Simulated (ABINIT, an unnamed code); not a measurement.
**Cs2GeF6 (Fm-3m): G0W0 on several meshes in ABINIT**

Aim: the GW shift of Cs2GeF6 (Fm-3m) against the k mesh.

Program: ABINIT 10.8.3. Level of theory: LDA and many-body steps on it, plane waves. Results are calculated unless marked as measured.

The database entry behind the starting cell is an old determination (1927), so it need not match the best structure at ambient conditions.

### Step 1. The structure

It takes space group Fm-3m (No. 225, cubic). Conventional cell: a = 8.990 Å, b = 8.990 Å, c = 8.990 Å, α = 90.00°, β = 90.00°, γ = 90.00°. Nearest to Cs lie 12 F at 3.21 Å. Nearest to Ge lie 6 F at 1.80 Å. Nearest to F lie 1 Ge at 1.80 Å and 4 Cs at 3.21 Å. Farther neighbours and most contacts between anions are not listed.

As a file:

```cif
data_structure
_symmetry_space_group_name_H-M 'Fm-3m'
_symmetry_Int_Tables_number 225
_cell_length_a 8.9900
_cell_length_b 8.9900
_cell_length_c 8.9900
_cell_angle_alpha 90.000
_cell_angle_beta 90.000
_cell_angle_gamma 90.000
_cell_volume 726.57
loop_
_atom_site_label
_atom_site_type_symbol
_atom_site_symmetry_multiplicity
_atom_site_Wyckoff_symbol
_atom_site_fract_x
_atom_site_fract_y
_atom_site_fract_z
_atom_site_occupancy
Cs1 Cs 8 c 0.25000 0.75000 0.75000 1
Ge1 Ge 4 a 0.00000 0.00000 0.00000 1
F1 F 24 e 0.20000 0.00000 0.00000 1
```

The cell and positions come from the Crystallography Open Database and are kept as given unless a step says otherwise. Spin-orbit coupling is left out unless a step names it.

### Step 2. Empty states on the mesh, 2×2×2 mesh, 325 bands

This step: ABINIT 10.8.3; DFT, LDA, plane waves, norm-conserving pseudopotentials.

The sums over transitions need many empty states on a uniform mesh; this step solves for them.

Contents of run.abi:

```
acell 3*1.0 Angstrom
rprim 
  0.000000000000 4.495000000000 4.495000000000
  4.495000000000 0.000000000000 4.495000000000
  4.495000000000 4.495000000000 0.000000000000
ntypat 3
znucl 55 32 9
natom 9
typat 1 1 2 3 3 3 3 3 3
xred 
  0.250000000000 0.250000000000 0.250000000000
  0.750000000000 0.750000000000 0.750000000000
  0.000000000000 0.000000000000 0.000000000000
  0.800000000000 0.200000000000 0.200000000000
  0.200000000000 0.800000000000 0.200000000000
  0.200000000000 0.800000000000 0.800000000000
  0.800000000000 0.200000000000 0.800000000000
  0.200000000000 0.200000000000 0.800000000000
  0.800000000000 0.800000000000 0.200000000000
pp_dirpath "pseudos"
pseudos "Cs.upf, Ge.upf, F.upf"
ecut 56
ngkpt 2 2 2
nshiftk 1
shiftk 0 0 0
kptopt 1
chksymbreak 0
iscf -2
irdden 1
istwfk *1
nband 325
nbdbuf 28
tolwfr 1e-09
nstep 60
prtvol 0
indata_prefix "in"
outdata_prefix "out"
tmpdata_prefix "tmp"
```

Started as:

```sh
OMP_NUM_THREADS=2 mpirun -n 3 abinit run.abi > log
```

Numbers of over 12 decimals in the logs are rounded to 6 here.

The log of the run:

```text
.Version 10.8.3 of ABINIT. v10.8.2 released Aug 2026.

 Symmetries : space group Fm -3 m (#225); Bravais cF (face-center cubic)
[... echo of the input left out ...]
== DATASET  1 ==================================================================
-   mpi_nproc: 3, omp_nthreads: 2 (-1 if OMP is not activated)

--- !DatasetInfo
iteration_state: {dtset: 1, }
dimensions: {natom: 9, nkpt: 3, mband: 325, nsppol: 1, nspinor: 1, nspden: 1, mpw: 24628, }
cutoff_energies: {ecut:  56.0, pawecutdg:  -1.0, }
[...]
2.55269    2.58636    2.58637    2.58637    2.59586    2.59586    2.59586    2.59849
   2.59971    2.59972    2.59972    2.61604    2.61605    2.61606    2.62852    2.62855
   2.62860    2.63101    2.63106    2.66983    2.67110
 prteigrs : prtvol=0 or 1, do not print more k-points.

== END DATASET(S) ==============================================================
================================================================================

 -outvars: echo values of variables after computation  --------
            nband         325
             nkpt           3
          spgroup         225
 [... the other variables as echoed above ...]

 Calculation completed.
```

Wall time 8.5 min (3 MPI ranks of Intel Xeon Platinum 8375C at 2.90GHz (Ice Lake), shared host); peak memory 0.94 GiB; 41 min of CPU time.

Numbers from this step:

| Quantity | Value |
| --- | --- |
| gap | 6.312 eV |
| k of the valence top | 0, 0, 0 |
| k of the conduction bottom | 0, 0, 0 |
| least direct gap | 6.312 eV |
| k points computed | 3 |
| lowest point of the top converged band, above the valence top | 69.5931 eV |

On this mesh the gap is 6.312 eV.

The density comes from a self-consistent run that is not shown.

### Step 3. Screening, 2×2×2 mesh, 145 bands, screening to 141.5 eV

The RPA dielectric matrix is built and inverted for each q.

This step: RPA screening on LDA, plane waves, norm-conserving pseudopotentials.

run.abi, as its differences from that of step 2:

```diff
@@ -27,10 +27,11 @@
 chksymbreak 0
-iscf -2
-irdden 1
 istwfk *1
-nband 325
-nbdbuf 28
-tolwfr 1e-09
-nstep 60
-prtvol 0
+occopt 1
+irdwfk 1
+optdriver 3
+nband 145
+ecuteps 5.2
+inclvkb 2
+awtr 1
+symchi 1
 indata_prefix "in"
```

Started as:

```sh
OMP_NUM_THREADS=1 mpirun -n 8 abinit run.abi > log
```

The log of the run:

```text
.Version 10.8.3 of ABINIT. v10.8.2 released Aug 2026.

 Symmetries : space group Fm -3 m (#225); Bravais cF (face-center cubic)
[... echo of the input left out ...]
== DATASET  1 ==================================================================
-   mpi_nproc: 8, omp_nthreads: 1 (-1 if OMP is not activated)

--- !DatasetInfo
iteration_state: {dtset: 1, }
dimensions: {natom: 9, nkpt: 3, mband: 145, nsppol: 1, nspinor: 1, nspden: 1, mpw: 24628, }
cutoff_energies: {ecut:  56.0, pawecutdg:  -1.0, }
electrons: {nelect:   8.20000000E+01, charge:   0.00000000E+00, occopt:   1.00000000E+00, tsmear:   1.00000000E-02, }

 SCREENING: Calculation of the susceptibility and dielectric matrices

 Based on a program developped by R.W. Godby, V. Olevano, G. Onida, and L. Reining.
 Incorporated in ABINIT by V. Olevano, G.-M. Rignanese, and M. Torrent.
.Using double precision arithmetic ; gwpc =  8

[... cell and pseudopotentials left out ...]
--------------------------------------------------------------------------------

 ==== K-mesh for the wavefunctions ====
 Number of points in the irreducible wedge :     3
[... list of points left out ...]
 Together with 48 symmetry operations and time-reversal symmetry
 yields     8 points in the full Brillouin Zone.

 ==== Q-mesh for the screening function ====
 Number of points in the irreducible wedge :     3
[... list of points left out ...]
 Together with 48 symmetry operations and time-reversal symmetry
 yields     8 points in the full Brillouin Zone.

 setmesh: FFT mesh size selected  =    54x   54x   54
          total number of points  =       157464

 vcoul_init : cutoff-mode = AUXILIARY_FUNCTION
 q-points for optical limit:   1
     1)      0.000010    0.000020    0.000030

- screening: taking advantage of time-reversal symmetry
- Maximum band index for partially occupied states nbvw = 41
- Remaining bands to be divided among processors   nbcw = 104
- Number of bands treated by each node ~13

 Number of electrons calculated from density =   82.0000; Expected =   82.0000
 average of density, n =  0.066896
 r_s =    1.5282
 omega_plasma =   24.9491 [eV]

 calculating chi0 at frequencies [eV] :
  1    0.000000E+00    0.000000E+00
  2    0.000000E+00    2.494909E+01

--------------------------------------------------------------------------------
  q-point number  1        q = ( 0.000000, 0.000000, 0.000000) [r.l.u.]
--------------------------------------------------------------------------------
[... chi0 elements left out ...]
 For q-point:  0.000010 0.000020 0.000030
  dielectric constant =   2.0121
  dielectric constant without local fields =   2.2979

  Average fulfillment of the sum rule on Im[epsilon] for q-point    1 :     33.15  [%]
[... wings left out ...]
  q-point number  2        q = ( 0.500000, 0.000000, 0.000000) [r.l.u.]
--------------------------------------------------------------------------------
[... chi0 elements left out ...]
  Average fulfillment of the sum rule on Im[epsilon] for q-point    2 :     37.98  [%]

 [... 1 further q-points ...]
```

The job ended after 1.8 min (8 MPI ranks; peak memory 8.6 GiB).

Numbers from this step:

```yaml
eps_infinity_with_local_fields_on_this_mesh_along_the_program_s_q_direction: 2.012
the_same_without_local_fields: 2.298
plasma_frequency: 24.95 eV
plane_waves_in_the_screening_matrix: 725
```

Local fields lower ε∞ by 12 %. On a Γ-centred mesh this coarse the value itself is usually too large, while a short band sum pulls it down.

### Step 4. 2×2×2

The self-energy is evaluated for the states that the input lists, and the levels follow from it, in one-shot runs by the linearised quasiparticle equation.

This step: G0W0 on LDA, plane waves, norm-conserving pseudopotentials.

run.abi, as its differences from that of step 3:

```diff
@@ -30,8 +30,15 @@
 irdwfk 1
-optdriver 3
+optdriver 4
 nband 145
+gwcalctyp 0
+ecutsigx 56
+symsigma 1
+nkptgw 1
+kptgw 
+  0.0000000000 0.0000000000 0.0000000000
+bdgw 
+  39 44
 ecuteps 5.2
-inclvkb 2
-awtr 1
-symchi 1
+irdscr 1
+ppmodel 1
 indata_prefix "in"
```

The log of the run:

```text
.Version 10.8.3 of ABINIT. v10.8.2 released Aug 2026.

 Symmetries : space group Fm -3 m (#225); Bravais cF (face-center cubic)
[... echo of the input left out ...]
== DATASET  1 ==================================================================
-   mpi_nproc: 8, omp_nthreads: 1 (-1 if OMP is not activated)

--- !DatasetInfo
iteration_state: {dtset: 1, }
dimensions: {natom: 9, nkpt: 3, mband: 145, nsppol: 1, nspinor: 1, nspden: 1, mpw: 24628, }
cutoff_energies: {ecut:  56.0, pawecutdg:  -1.0, }
electrons: {nelect:   8.20000000E+01, charge:   0.00000000E+00, occopt:   1.00000000E+00, tsmear:   1.00000000E-02, }

 SIGMA: Calculation of the GW corrections

 Based on a program developped by R.W. Godby, V. Olevano, G. Onida, and L. Reining.
 Incorporated in ABINIT by V. Olevano, G.-M. Rignanese, and M. Torrent.
.Using double precision arithmetic ; gwpc =  8

[... cell and pseudopotentials left out ...]
--------------------------------------------------------------------------------

 ==== K-mesh for the wavefunctions ====
 Number of points in the irreducible wedge :     3
[... list of points left out ...]
 Together with 48 symmetry operations and time-reversal symmetry
 yields     8 points in the full Brillouin Zone.

 ==== Q-mesh for screening function ====
 Number of points in the irreducible wedge :     3
[... list of points left out ...]
 Together with 48 symmetry operations and time-reversal symmetry
 yields     8 points in the full Brillouin Zone.

 vcoul_init : cutoff-mode = AUXILIARY_FUNCTION
 q-points for optical limit:   1
     1)      0.000010    0.000020    0.000030
 setmesh: FFT mesh size selected  =    81x   81x   81
          total number of points  =       531441

 Number of electrons calculated from density =   82.0000; Expected =   82.0000
 average of density, n =  0.066896
 r_s =    1.5282
 omega_plasma =   24.9491 [eV]

 === KS Band Gaps ===
  >>>> For spin  1
   Minimum direct gap =   6.3124 [eV], located at k-point      :   0.0000  0.0000  0.0000
   Fundamental gap    =   6.3124 [eV], Top of valence bands at :   0.0000  0.0000  0.0000
                                       Bottom of conduction at :   0.0000  0.0000  0.0000
 SIGMA fundamental parameters:
 PLASMON POLE MODEL  1
 number of plane-waves for SigmaX                24357
 number of plane-waves for SigmaC and W            725
 number of plane-waves for wavefunctions         24357
 number of bands                                   145
 number of independent spin polarizations            1
 number of spinorial components                      1
 number of k-points in IBZ                           3
 number of q-points in IBZ                           3
 number of symmetry operations                      48
 number of k-points in BZ                            8
 number of q-points in BZ                            8
 number of frequencies for dSigma/dE                 9
 frequency step for dSigma/dE [eV]                0.25
 number of omega for Sigma on real axis              0
 max omega for Sigma on real axis  [eV]           0.00
 zcut for avoiding poles [eV]                     0.10

 EPSILON^-1 parameters (SCR file):
 dimension of the eps^-1 matrix on file            725
 dimension of the eps^-1 matrix used               725
 number of plane-waves for wavefunctions         24357
 number of bands                                   145
 number of q-points in IBZ                           3
 number of frequencies                               2
 number of real frequencies                          1
 number of imag frequencies                          1

 matrix elements of self-energy operator (all in [eV])

 Perturbative Calculation

--- !SelfEnergy_ee
iteration_state: {dtset: 1, }
kpoint     : [   0.000,    0.000,    0.000, ]
spin       : 1
KS_gap     :    6.312
QP_gap     :   10.511
Delta_QP_KS:    4.199
data: !SigmaeeData |
     Band     E0 <VxcDFT>   SigX SigC(E0)      Z dSigC/dE  Sig(E)    E-E0       E
       39  -1.490 -22.553 -30.168   5.391   0.805  -0.241 -24.344  -1.791  -3.281
       40  -1.490 -22.553 -30.168   5.391   0.805  -0.241 -24.344  -1.791  -3.281
       41  -1.490 -22.553 -30.168   5.391   0.805  -0.241 -24.344  -1.791  -3.281
       42   4.822 -12.263  -7.488  -2.063   0.888  -0.126  -9.855   2.408   7.230
       43   7.199  -8.399  -3.707  -2.360   0.895  -0.118  -6.313   2.087   9.286
       44   7.199  -8.399  -3.707  -2.360   0.895  -0.118  -6.313   2.087   9.286

== END DATASET(S) ==============================================================
================================================================================

 -outvars: echo values of variables after computation  --------
           etotal      0.0000000000E+00
            nband         145
             nkpt           3
          spgroup         225
 [... the other variables as echoed above ...]

 Calculation completed.
```

It took 21 s on 8 MPI ranks; peak memory 4.9 GiB.

Numbers from this step:

| Quantity | Value |
| --- | --- |
| G0W0 gap on the points computed | 10.51 eV |
| starting gap on the mesh | 6.312 eV |
| k of the valence top | 0, 0, 0 |
| k of the conduction bottom | 0, 0, 0 |
| Z at the valence top | 0.805 |
| Z at the conduction bottom | 0.888 |
| least direct G0W0 gap on the computed points | 10.51 eV |

The gap on the mesh goes from 6.31 eV to 10.51 eV, a correction of +4.20 eV.

### Step 5. Empty states on the mesh, 4×4×4 mesh, 159 bands

This step: DFT, LDA, plane waves, norm-conserving pseudopotentials.

run.abi, as its differences from that of step 4:

```diff
@@ -22,3 +22,3 @@
 ecut 56
-ngkpt 2 2 2
+ngkpt 4 4 4
 nshiftk 1
@@ -27,18 +27,10 @@
 chksymbreak 0
+iscf -2
+irdden 1
 istwfk *1
-occopt 1
-irdwfk 1
-optdriver 4
-nband 145
-gwcalctyp 0
-ecutsigx 56
-symsigma 1
-nkptgw 1
-kptgw 
-  0.0000000000 0.0000000000 0.0000000000
-bdgw 
-  39 44
-ecuteps 5.2
-irdscr 1
-ppmodel 1
+nband 159
+nbdbuf 14
+tolwfr 1e-09
+nstep 60
+prtvol 0
 indata_prefix "in"
```

The log of the run:

```text
.Version 10.8.3 of ABINIT. v10.8.2 released Aug 2026.

 Symmetries : space group Fm -3 m (#225); Bravais cF (face-center cubic)
[... echo of the input left out ...]
== DATASET  1 ==================================================================
-   mpi_nproc: 8, omp_nthreads: 1 (-1 if OMP is not activated)

--- !DatasetInfo
iteration_state: {dtset: 1, }
dimensions: {natom: 9, nkpt: 8, mband: 159, nsppol: 1, nspinor: 1, nspden: 1, mpw: 24628, }
cutoff_energies: {ecut:  56.0, pawecutdg:  -1.0, }
[...]
1.33671    1.33671    1.33671    1.34833    1.34833    1.34833    1.35095    1.35742
   1.35742    1.35742    1.37245    1.37245    1.37245    1.39914    1.39914    1.42800
   1.42805    1.43916    1.43916    1.43916    1.46734    1.46786    1.46866
 prteigrs : prtvol=0 or 1, do not print more k-points.

== END DATASET(S) ==============================================================
================================================================================

 -outvars: echo values of variables after computation  --------
            nband         159
             nkpt           8
          spgroup         225
 [... the other variables as echoed above ...]

 Calculation completed.
```

Wall time 5.7 min (8 MPI ranks); peak memory 1.7 GiB.

This step gave:

| Property | Result |
| --- | --- |
| gap | 6.312 eV |
| k of the valence top | 0, 0, 0 |
| k of the conduction bottom | 0, 0, 0 |
| least direct gap | 6.312 eV |
| k points computed | 8 |
| lowest point of the top converged band, above the valence top | 37.50 eV |

On this mesh the gap is 6.312 eV.

### Step 6. Screening, 4×4×4 mesh, 145 bands, screening to 141.5 eV

This step: RPA screening on LDA, plane waves, norm-conserving pseudopotentials.

run.abi, as its differences from that of step 5:

```diff
@@ -27,10 +27,11 @@
 chksymbreak 0
-iscf -2
-irdden 1
 istwfk *1
-nband 159
-nbdbuf 14
-tolwfr 1e-09
-nstep 60
-prtvol 0
+occopt 1
+irdwfk 1
+optdriver 3
+nband 145
+ecuteps 5.2
+inclvkb 2
+awtr 1
+symchi 1
 indata_prefix "in"
```

The log of the run:

```text
.Version 10.8.3 of ABINIT. v10.8.2 released Aug 2026.

 Symmetries : space group Fm -3 m (#225); Bravais cF (face-center cubic)
[... echo of the input left out ...]
== DATASET  1 ==================================================================
-   mpi_nproc: 8, omp_nthreads: 1 (-1 if OMP is not activated)

--- !DatasetInfo
iteration_state: {dtset: 1, }
dimensions: {natom: 9, nkpt: 8, mband: 145, nsppol: 1, nspinor: 1, nspden: 1, mpw: 24628, }
cutoff_energies: {ecut:  56.0, pawecutdg:  -1.0, }
electrons: {nelect:   8.20000000E+01, charge:   0.00000000E+00, occopt:   1.00000000E+00, tsmear:   1.00000000E-02, }

 SCREENING: Calculation of the susceptibility and dielectric matrices

 Based on a program developped by R.W. Godby, V. Olevano, G. Onida, and L. Reining.
 Incorporated in ABINIT by V. Olevano, G.-M. Rignanese, and M. Torrent.
.Using double precision arithmetic ; gwpc =  8

[... cell and pseudopotentials left out ...]
--------------------------------------------------------------------------------

 ==== K-mesh for the wavefunctions ====
 Number of points in the irreducible wedge :     8
[... list of points left out ...]
 Together with 48 symmetry operations and time-reversal symmetry
 yields    64 points in the full Brillouin Zone.

 ==== Q-mesh for the screening function ====
 Number of points in the irreducible wedge :     8
[... list of points left out ...]
 Together with 48 symmetry operations and time-reversal symmetry
 yields    64 points in the full Brillouin Zone.

 setmesh: FFT mesh size selected  =    54x   54x   54
          total number of points  =       157464

 vcoul_init : cutoff-mode = AUXILIARY_FUNCTION
 q-points for optical limit:   1
     1)      0.000010    0.000020    0.000030

- screening: taking advantage of time-reversal symmetry
- Maximum band index for partially occupied states nbvw = 41
- Remaining bands to be divided among processors   nbcw = 104
- Number of bands treated by each node ~13

 Number of electrons calculated from density =   82.0000; Expected =   82.0000
 average of density, n =  0.066896
 r_s =    1.5282
 omega_plasma =   24.9491 [eV]

 calculating chi0 at frequencies [eV] :
  1    0.000000E+00    0.000000E+00
  2    0.000000E+00    2.494909E+01

--------------------------------------------------------------------------------
  q-point number  1        q = ( 0.000000, 0.000000, 0.000000) [r.l.u.]
--------------------------------------------------------------------------------
[... chi0 elements left out ...]
 For q-point:  0.000010 0.000020 0.000030
  dielectric constant =   1.9973
  dielectric constant without local fields =   2.2825

  Average fulfillment of the sum rule on Im[epsilon] for q-point    1 :     33.19  [%]
[... wings left out ...]
  q-point number  2        q = ( 0.250000, 0.000000, 0.000000) [r.l.u.]
--------------------------------------------------------------------------------
[... chi0 elements left out ...]
  Average fulfillment of the sum rule on Im[epsilon] for q-point    2 :     42.10  [%]

 [... 6 further q-points ...]
```

Run time: 18 min. Hardware: 8 MPI ranks; peak memory 15 GiB.

Numbers from this step:

- ε∞ with local fields, on this mesh, along the program's q direction: 1.997
- the same without local fields: 2.283
- plasma frequency: 24.95 eV
- plane waves in the screening matrix: 725

(Part 1 of 2 ends here.)

[Paths, hosts, dates, memory and timing lines, banners, echoed tables and standing remarks are left out of the program output.]

[Logs are printed without paths, hosts, clocks, repeated set-up lines and the standing remarks that a program may print on its own settings, such as how far it seeks lower states.]

[Runs of the session that timed out or met a known fault of the program may be left out.]

[Hosts, paths, dates, database ids (printed as entryN), source tags and the programs' standing remarks are cut or masked in the printed files.]

[G0W0 gaps are taken among the corrected bands and points alone; a level outside them can change the order at an edge.]

[Where the unnamed code stands beside ABINIT at settings called matched, ABINIT's density can come from a denser mesh and the files from another edition; pairs whose starting gaps differed by over 0.03 eV were left out, so agreement reads better than it is.]
